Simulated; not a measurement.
# BN under uniaxial strain along [110], part 2 of 3

How do the gap, the valleys and the masses of BN change under stress along [110]? The cell was relaxed beforehand at this level; its volume lies 1.4 % under that of the starting entry.

DFT r2SCAN, scalar-relativistic, plane waves, PAW; PAW set soft_1.

So far, gap on the ground-state mesh (eV): step 2 (tighter thresholds) 4.99; step 4 (band edges, strain +0 %) 4.99; step 6 (band edges, strain -0.5 %) 4.95; step 8 (band edges, strain +0.5 %) 4.92.

### 10. Band edges, strain -1 %

File input.yaml:

```yaml
crystal:
  lattice:
    - [-0.0089681057, 1.7953572334, 1.8082805949]
    - [1.7953572334, -0.0089681057, 1.8082805949]
    - [1.7863891278, 1.7863891278, 0.0]
  atoms:
    - { symbol: B, position: [-5.88874e-05, -5.88874e-05, 5.88874e-05] }
    - { symbol: "N", position: [0.2500588874, 0.2500588874, 0.2499411126] }
kpoints:
  mp_grid: { grid: [8, 8, 8] }
hamiltonian:
  xc: r2scan
  pseudopotentials: { kind: paw, paw: { folder: soft_1 } }
scf:
  occupations: { method: gaussian, width: 0.01 }
  n_extra_bands: 8
output:
  eigenvalues: true
  eigenstates:
    kpoints:
      - [0.0, 0.5, 0.5]
      - [-1.1419e-05, 0.50228592, 0.502274501]
      - [0.00228592, 0.499988581, 0.502274501]
      - [0.002302374, 0.502302374, 0.5]
      - [0.001608315, 0.501608315, 0.503216631]
      - [-0.001624464, 0.501624464, 0.5]
      - [0.00161995, 0.503244414, 0.501608315]
      - [-0.001636099, 0.499988365, 0.501608315]
      [... 151 more points cut here ...]
checkpoint:
  read: start.run
  write: ck
  compress: false
  write_wavefunctions: false
  write_every: 100000
```

The run is started by

```bash
$ dft run input.yaml --threads 4 --pin off --max-ram 9216MiB --backend cpu --events-out ev --progress --plain --runs-dir out
```

Numbers of over 12 decimals in the logs are rounded to 6 here.

Log:

```text
[...]
Crystal: 2 atoms, lattice volume = 11.657 Å³
Basis set: ecut = 500 eV, 299 PW (Γ), exchange–correlation on 80×80×80 points (64 copies of the dense FFT grid, shifted against one another)
Bands: 12, of which v1, the nominal top of the filled ones, is band 4 counted from 1 (3 counted from 0)
Symmetry: 4 space group operations
[...]
k-points: 95 of 512 (time reversal used)
[...]
Fermi energy:    13.716112 eV
[...]
--- Band table (eV; the first three rows and the last of 95) ---
  k-point 0: bands = [-10.2347, 11.1592, 11.2081, 11.2609, 20.6775, 20.8370, 20.9504, 22.4762, ... 4 higher]
  k-point 1: bands = [-9.8354, 9.2708, 10.7791, 10.8125, 21.1623, 21.3005, 21.5259, 23.7959, ... 4 higher]
  k-point 2: bands = [-8.6782, 5.4830, 9.9609, 10.0351, 21.5880, 22.3407, 22.4861, 25.9988, ... 4 higher]
  k-point 94: bands = [-4.5003, 1.7330, 6.0206, 6.2176, 16.2941, 21.2379, 30.6989, 30.7105, ... 4 higher]
[key lines of the parts left out:]
SCF converged after 2 iterations
Free energy (F): -544.005762 eV
```

Wall time 1.4 s (4 threads of Arm Neoverse V1, shared host); peak memory 0.28 GiB.

Principal masses from central differences at 0.008 and 0.03 1/Å; none where several bands meet, where no mass tensor could be fitted or where the gap at the point is too small for a parabola. Band extrema:

```csv
band,point,k1,k2,k3,valleys in the zone,degeneracy,E - E_VBM (eV),direct gap there (eV),m1 (m_e),m2 (m_e),m3 (m_e),DOS mass of one valley (m_e),conductivity mass (m_e),non-parabolicity (1/eV)
conduction,X,0,0.5,0.5,2,1,4.91,10.15,0.291,0.292,0.863,0.418,0.374,-
conduction,X,0.5,0.5,0,1,1,5.033,10.08,0.276,0.306,0.879,0.42,0.374,-
valence,Γ,0,0,0,1,1,0,9.417,0.27,0.547,3.58,0.809,0.516,-
```

The gap is 4.910 eV, -84 meV against the first member of the series.

### 11. Cell, strain +1 %

input.yaml, the sections that differ from step 10:

```yaml
crystal:
  lattice:
    - [0.0089681057, 1.8135096913, 1.8005863298]
    - [1.8135096913, 0.0089681057, 1.8005863298]
    - [1.822477797, 1.822477797, 0.0]
  atoms:
    - { symbol: B, position: [0.0, 0.0, 0.0] }
    - { symbol: "N", position: [0.25, 0.25, 0.25] }
scf:
  occupations: { method: gaussian, width: 0.02 }
output:
  forces: true
  stress: true
  eigenvalues: true
relax:
  adjacent_minimum: "off"
  f_tol: 0.001
  max_steps: 60
# kpoints, hamiltonian: as in step 10
# checkpoint: removed
```

Log:

```text
[...]
Crystal: 2 atoms, lattice volume = 11.843 Å³
Basis set: ecut = 500 eV, 307 PW (Γ), exchange–correlation on 80×80×80 points (64 copies of the dense FFT grid, shifted against one another)
Bands: 8, of which v1, the nominal top of the filled ones, is band 4 counted from 1 (3 counted from 0)
Symmetry: 4 space group operations
[...]
-4.483808      -4.502176      -0.000000
        0.000000      -0.000000       0.002834
  P = ⅓ Tr σ = -3.0005 GPa (-30.005 kbar)
--- Band table (eV; the first three rows and the last of 95) ---
[...]
--- Relaxed structure (3 steps of the walk, 3 accepted, 0 SCFs on fresh bases) ---
  F+E_penalty+E_count = -544.00592138 eV   max|allowed force component| = 3.147e-6 eV/Å
  atoms:
[...]
- { symbol: N, position: [0.249979, 0.249979, 0.250021] }
[key lines of the parts left out:]
SCF converged after 2 iterations
Free energy (F): -544.005921 eV
Fermi energy:    13.423805 eV
```

Elapsed: 3.2 s, on 4 threads; peak memory 0.31 GiB; 12 s of CPU time.

With a free strain of +0.01 % and -0.21 %, built into this cell, the stress on the free axes is gone.

### 12. Band edges, strain +1 %

File input.yaml:

```yaml
crystal:
  lattice:
    - [0.0089681057, 1.8135096913, 1.8005863298]
    - [1.8135096913, 0.0089681057, 1.8005863298]
    - [1.822477797, 1.822477797, 0.0]
  atoms:
    - { symbol: B, position: [2.13806e-05, 2.13806e-05, -2.13806e-05] }
    - { symbol: "N", position: [0.2499786194, 0.2499786194, 0.2500213806] }
kpoints:
  mp_grid: { grid: [8, 8, 8] }
hamiltonian:
  xc: r2scan
  pseudopotentials: { kind: paw, paw: { folder: soft_1 } }
scf:
  occupations: { method: gaussian, width: 0.01 }
  n_extra_bands: 8
output:
  eigenvalues: true
  eigenstates:
    kpoints:
      - [0.0, 0.5, 0.5]
      - [1.1419e-05, 0.502309032, 0.502320451]
      - [0.002309032, 0.500011419, 0.502320451]
      - [0.002292578, 0.502292578, 0.5]
      - [0.001640806, 0.501640806, 0.503281613]
      - [-0.001624658, 0.501624658, 0.5]
      - [0.001629171, 0.50325383, 0.501640806]
      - [-0.001613023, 0.500011635, 0.501640806]
      [... 151 more points cut here ...]
checkpoint:
  read: start.run
  write: ck
  compress: false
  write_wavefunctions: false
  write_every: 100000
```

Log:

```text
[...]
Crystal: 2 atoms, lattice volume = 11.843 Å³
Basis set: ecut = 500 eV, 307 PW (Γ), exchange–correlation on 80×80×80 points (64 copies of the dense FFT grid, shifted against one another)
Bands: 12, of which v1, the nominal top of the filled ones, is band 4 counted from 1 (3 counted from 0)
Symmetry: 4 space group operations
[...]
k-points: 95 of 512 (time reversal used)
[...]
Fermi energy:    13.423805 eV
[...]
--- Band table (eV; the first three rows and the last of 95) ---
  k-point 0: bands = [-10.3062, 10.9112, 10.9499, 11.0000, 20.3801, 20.4320, 20.6473, 21.9482, ... 4 higher]
  k-point 1: bands = [-9.9180, 8.9647, 10.5586, 10.5975, 20.8298, 21.0625, 21.2273, 23.1335, ... 4 higher]
  k-point 2: bands = [-8.7952, 5.2080, 9.7798, 9.8571, 21.3218, 22.0329, 22.1785, 25.3836, ... 4 higher]
  k-point 94: bands = [-4.5591, 1.7253, 5.7165, 5.9021, 15.8476, 20.6531, 30.2099, 30.2242, ... 4 higher]
[key lines of the parts left out:]
SCF converged after 2 iterations
Free energy (F): -544.005921 eV
```

It took 1.7 s on 4 threads; peak memory 0.28 GiB.

Principal masses from central differences at 0.008 and 0.03 1/Å; none where several bands meet, where no mass tensor could be fitted or where the gap at the point is too small for a parabola. Band extrema:

```csv
band,point,k1,k2,k3,valleys in the zone,degeneracy,E - E_VBM (eV),direct gap there (eV),m1 (m_e),m2 (m_e),m3 (m_e),DOS mass of one valley (m_e),conductivity mass (m_e),non-parabolicity (1/eV)
conduction,X,0,0.5,0.5,2,1,4.981,10.07,0.291,0.292,0.88,0.421,0.375,-
conduction,X,0.5,0.5,0,1,1,4.848,9.945,0.279,0.308,0.863,0.42,0.376,-
valence,Γ,0,0,0,1,1,0,9.38,0.481,0.495,0.544,0.506,0.505,-
```

The gap is 4.848 eV, -147 meV against the first member of the series.

### 13. Cell, strain -1.5 %

input.yaml, the sections that differ from step 12:

```yaml
crystal:
  lattice:
    - [-0.0134308742, 1.7907978347, 1.8102355713]
    - [1.7907978347, -0.0134308742, 1.8102355713]
    - [1.7773669604, 1.7773669604, 0.0]
  atoms:
    - { symbol: B, position: [0.0, 0.0, 0.0] }
    - { symbol: "N", position: [0.25, 0.25, 0.25] }
scf:
  occupations: { method: gaussian, width: 0.02 }
output:
  forces: true
  stress: true
  eigenvalues: true
relax:
  adjacent_minimum: "off"
  f_tol: 0.001
  max_steps: 60
# kpoints, hamiltonian: as in step 12
# checkpoint: removed
```

Log:

```text
[...]
Crystal: 2 atoms, lattice volume = 11.610 Å³
Basis set: ecut = 500 eV, 295 PW (Γ), exchange–correlation on 80×80×80 points (64 copies of the dense FFT grid, shifted against one another)
Bands: 8, of which v1, the nominal top of the filled ones, is band 4 counted from 1 (3 counted from 0)
Symmetry: 4 space group operations
[...]
-0.000000      -0.000000      -0.000128
  P = ⅓ Tr σ = 4.8800 GPa (48.800 kbar)
--- Band table (eV; the first three rows and the last of 95) ---
[...]
--- Relaxed structure (4 steps of the walk, 4 accepted, 0 SCFs on fresh bases) ---
  F+E_penalty+E_count = -544.00131036 eV   max|allowed force component| = 4.157e-5 eV/Å
  atoms:
    - { symbol: B, position: [-0.000102257, -0.000102257, 0.000102257] }
    - { symbol: N, position: [0.250102, 0.250102, 0.249898] }
[key lines of the parts left out:]
SCF converged after 2 iterations
Free energy (F): -544.001310 eV
Fermi energy:    13.788293 eV
```

Elapsed: 3.3 s, on 4 threads; peak memory 0.31 GiB; 12 s of CPU time.

With a free strain of -0.01 % and +0.32 %, built into this cell, the stress on the free axes is gone.

### 14. Band edges, strain -1.5 %

File input.yaml:

```yaml
crystal:
  lattice:
    - [-0.0134308742, 1.7907978347, 1.8102355713]
    - [1.7907978347, -0.0134308742, 1.8102355713]
    - [1.7773669604, 1.7773669604, 0.0]
  atoms:
    - { symbol: B, position: [-0.0001022569, -0.0001022569, 0.0001022569] }
    - { symbol: "N", position: [0.2501022569, 0.2501022569, 0.2498977431] }
kpoints:
  mp_grid: { grid: [8, 8, 8] }
hamiltonian:
  xc: r2scan
  pseudopotentials: { kind: paw, paw: { folder: soft_1 } }
scf:
  occupations: { method: gaussian, width: 0.01 }
  n_extra_bands: 8
output:
  eigenvalues: true
  eigenstates:
    kpoints:
      - [0.0, 0.5, 0.5]
      - [-1.7101e-05, 0.502280115, 0.502263014]
      - [0.002280115, 0.499982899, 0.502263014]
      - [0.002304864, 0.502304864, 0.5]
      - [0.001600192, 0.501600192, 0.503200385]
      - [-0.001624377, 0.501624377, 0.5]
      - [0.001617693, 0.503242069, 0.501600192]
      - [-0.001641877, 0.4999825, 0.501600192]
      [... 151 more points cut here ...]
checkpoint:
  read: start.run
  write: ck
  compress: false
  write_wavefunctions: false
  write_every: 100000
```

Log:

```text
[...]
Crystal: 2 atoms, lattice volume = 11.610 Å³
Basis set: ecut = 500 eV, 295 PW (Γ), exchange–correlation on 80×80×80 points (64 copies of the dense FFT grid, shifted against one another)
Bands: 12, of which v1, the nominal top of the filled ones, is band 4 counted from 1 (3 counted from 0)
Symmetry: 4 space group operations
[...]
k-points: 95 of 512 (time reversal used)
[...]
Fermi energy:    13.788314 eV
[...]
--- Band table (eV; the first three rows and the last of 95) ---
  k-point 0: bands = [-10.2165, 11.1979, 11.2712, 11.3559, 20.6871, 20.9079, 21.0981, 22.6465, ... 4 higher]
  k-point 1: bands = [-9.8142, 9.3509, 10.8270, 10.8750, 21.2130, 21.3211, 21.6675, 23.9789, ... 4 higher]
  k-point 2: bands = [-8.6481, 5.5556, 9.9885, 10.0989, 21.6487, 22.3846, 22.6011, 26.1607, ... 4 higher]
  k-point 94: bands = [-4.4867, 1.7354, 6.0504, 6.3498, 16.4014, 21.3997, 30.8216, 30.8379, ... 4 higher]
[key lines of the parts left out:]
SCF converged after 2 iterations
Free energy (F): -544.001310 eV
```

Wall time 1.4 s (4 threads); peak memory 0.28 GiB.

Principal masses from central differences at 0.008 and 0.03 1/Å; none where several bands meet, where no mass tensor could be fitted or where the gap at the point is too small for a parabola. Band extrema:

```csv
band,point,k1,k2,k3,valleys in the zone,degeneracy,E - E_VBM (eV),direct gap there (eV),m1 (m_e),m2 (m_e),m3 (m_e),DOS mass of one valley (m_e),conductivity mass (m_e),non-parabolicity (1/eV)
conduction,X,0,0.5,0.5,2,1,4.865,10.17,0.29,0.293,0.857,0.418,0.374,-
conduction,X,0.5,0.5,0,1,1,5.045,10.05,0.269,0.313,0.882,0.421,0.373,-
valence,Γ,0,0,0,1,1,0,9.331,0.266,0.529,3.87,0.817,0.508,-
```

The gap is 4.865 eV, -129 meV against the first member of the series.

### 15. Cell, strain +1.5 %

input.yaml, the sections that differ from step 14:

```yaml
crystal:
  lattice:
    - [0.0134872443, 1.81801272, 1.7986969753]
    - [1.81801272, 0.0134872443, 1.7986969753]
    - [1.8314999643, 1.8314999643, 0.0]
  atoms:
    - { symbol: B, position: [0.0, 0.0, 0.0] }
    - { symbol: "N", position: [0.25, 0.25, 0.25] }
scf:
  occupations: { method: gaussian, width: 0.02 }
output:
  forces: true
  stress: true
  eigenvalues: true
relax:
  adjacent_minimum: "off"
  f_tol: 0.001
  max_steps: 60
# kpoints, hamiltonian: as in step 14
# checkpoint: removed
```

Log:

```text
[...]
Crystal: 2 atoms, lattice volume = 11.889 Å³
Basis set: ecut = 500 eV, 315 PW (Γ), exchange–correlation on 80×80×80 points (64 copies of the dense FFT grid, shifted against one another)
Bands: 8, of which v1, the nominal top of the filled ones, is band 4 counted from 1 (3 counted from 0)
Symmetry: 4 space group operations
[...]
-6.627971      -6.628592       0.000000
        0.000000       0.000000       0.001262
  P = ⅓ Tr σ = -4.4186 GPa (-44.186 kbar)
--- Band table (eV; the first three rows and the last of 95) ---
[...]
--- Relaxed structure (3 steps of the walk, 3 accepted, 0 SCFs on fresh bases) ---
  F+E_penalty+E_count = -544.00184582 eV   max|allowed force component| = 1.511e-5 eV/Å
  atoms:
[...]
- { symbol: N, position: [0.249982, 0.249982, 0.250018] }
[key lines of the parts left out:]
SCF converged after 2 iterations
Free energy (F): -544.001846 eV
Fermi energy:    13.345912 eV
```

Run time: 3.2 s. Hardware: 4 threads; peak memory 0.31 GiB; 11 s of CPU time.

With a free strain of +0.01 % and -0.32 %, built into this cell, the stress on the free axes is gone.

### 16. Band edges, strain +1.5 %

File input.yaml:

```yaml
crystal:
  lattice:
    - [0.0134872443, 1.81801272, 1.7986969753]
    - [1.81801272, 0.0134872443, 1.7986969753]
    - [1.8314999643, 1.8314999643, 0.0]
  atoms:
    - { symbol: B, position: [1.82836e-05, 1.82836e-05, -1.82836e-05] }
    - { symbol: "N", position: [0.2499817164, 0.2499817164, 0.2500182836] }
kpoints:
  mp_grid: { grid: [8, 8, 8] }
hamiltonian:
  xc: r2scan
  pseudopotentials: { kind: paw, paw: { folder: soft_1 } }
scf:
  occupations: { method: gaussian, width: 0.01 }
  n_extra_bands: 8
output:
  eigenvalues: true
  eigenstates:
    kpoints:
      - [0.0, 0.5, 0.5]
      - [1.7172e-05, 0.502314766, 0.502331938]
      - [0.002314766, 0.500017172, 0.502331938]
      - [0.002290172, 0.502290172, 0.5]
      - [0.001648929, 0.501648929, 0.503297859]
      - [-0.001624644, 0.501624644, 0.5]
      - [0.001631539, 0.503256183, 0.501648929]
      - [-0.001607253, 0.50001739, 0.501648929]
      [... 151 more points cut here ...]
checkpoint:
  read: start.run
  write: ck
  compress: false
  write_wavefunctions: false
  write_every: 100000
```

Log:

```text
[...]
Crystal: 2 atoms, lattice volume = 11.889 Å³
Basis set: ecut = 500 eV, 315 PW (Γ), exchange–correlation on 80×80×80 points (64 copies of the dense FFT grid, shifted against one another)
Bands: 12, of which v1, the nominal top of the filled ones, is band 4 counted from 1 (3 counted from 0)
Symmetry: 4 space group operations
[...]
k-points: 95 of 512 (time reversal used)
[...]
Fermi energy:    13.345912 eV
[...]
--- Band table (eV; the first three rows and the last of 95) ---
  k-point 0: bands = [-10.3237, 10.8311, 10.8843, 10.9593, 20.2424, 20.2985, 20.6423, 21.8571, ... 4 higher]
  k-point 1: bands = [-9.9382, 8.8920, 10.4945, 10.5542, 20.6990, 20.9860, 21.2118, 22.9878, ... 4 higher]
  k-point 2: bands = [-8.8236, 5.1431, 9.7162, 9.8328, 21.2469, 21.9242, 22.1417, 25.2385, ... 4 higher]
  k-point 94: bands = [-4.5749, 1.7239, 5.5979, 5.8730, 15.7325, 20.5221, 30.0874, 30.1101, ... 4 higher]
[key lines of the parts left out:]
SCF converged after 2 iterations
Free energy (F): -544.001846 eV
```

Elapsed: 1.7 s, on 4 threads; peak memory 0.28 GiB; 6.1 s of CPU time.

Principal masses from central differences at 0.008 and 0.03 1/Å; none where several bands meet, where no mass tensor could be fitted or where the gap at the point is too small for a parabola. Band extrema:

```csv
band,point,k1,k2,k3,valleys in the zone,degeneracy,E - E_VBM (eV),direct gap there (eV),m1 (m_e),m2 (m_e),m3 (m_e),DOS mass of one valley (m_e),conductivity mass (m_e),non-parabolicity (1/eV)
conduction,X,0,0.5,0.5,2,1,4.976,10.05,0.29,0.293,0.884,0.422,0.375,-
conduction,X,0.5,0.5,0,1,1,4.773,9.86,0.274,0.318,0.859,0.421,0.377,-
valence,Γ,0,0,0,1,1,0,9.283,0.48,0.486,0.559,0.507,0.506,-
```

The gap is 4.773 eV, -221 meV against the first member of the series.

### 17. Cell, strain -2 %

input.yaml, the sections that differ from step 16:

```yaml
crystal:
  lattice:
    - [-0.0178941004, 1.7862388935, 1.8121870149]
    - [1.7862388935, -0.0178941004, 1.8121870149]
    - [1.7683447931, 1.7683447931, 0.0]
  atoms:
    - { symbol: B, position: [0.0, 0.0, 0.0] }
    - { symbol: "N", position: [0.25, 0.25, 0.25] }
scf:
  occupations: { method: gaussian, width: 0.02 }
output:
  forces: true
  stress: true
  eigenvalues: true
relax:
  adjacent_minimum: "off"
  f_tol: 0.001
  max_steps: 60
# kpoints, hamiltonian: as in step 16
# checkpoint: removed
```

Log:

```text
[...]
Crystal: 2 atoms, lattice volume = 11.563 Å³
Basis set: ecut = 500 eV, 295 PW (Γ), exchange–correlation on 80×80×80 points (64 copies of the dense FFT grid, shifted against one another)
Bands: 8, of which v1, the nominal top of the filled ones, is band 4 counted from 1 (3 counted from 0)
Symmetry: 4 space group operations
[...]
0.000000       0.000000      -0.001388
  P = ⅓ Tr σ = 6.6130 GPa (66.130 kbar)
--- Band table (eV; the first three rows and the last of 95) ---
[...]
--- Relaxed structure (4 steps of the walk, 4 accepted, 0 SCFs on fresh bases) ---
  F+E_penalty+E_count = -543.99496982 eV   max|allowed force component| = 6.343e-5 eV/Å
  atoms:
    - { symbol: B, position: [-0.00015494, -0.00015494, 0.00015494] }
    - { symbol: N, position: [0.250155, 0.250155, 0.249845] }
[key lines of the parts left out:]
SCF converged after 2 iterations
Free energy (F): -543.994970 eV
Fermi energy:    13.862439 eV
```

Run time: 3.2 s. Hardware: 4 threads; peak memory 0.32 GiB.

With a free strain of -0.02 % and +0.43 %, built into this cell, the stress on the free axes is gone.

[end of part 2 of 3]

[Launcher and loader lines and one remark on files are left out of these logs.]

[Logs are printed without paths, hosts, clocks, repeated set-up lines and the standing remarks that a program may print on its own settings, such as how far it seeks lower states.]

[Hosts, paths, dates, database ids (printed as entryN), source tags and the programs' standing remarks are cut or masked in the printed files.]
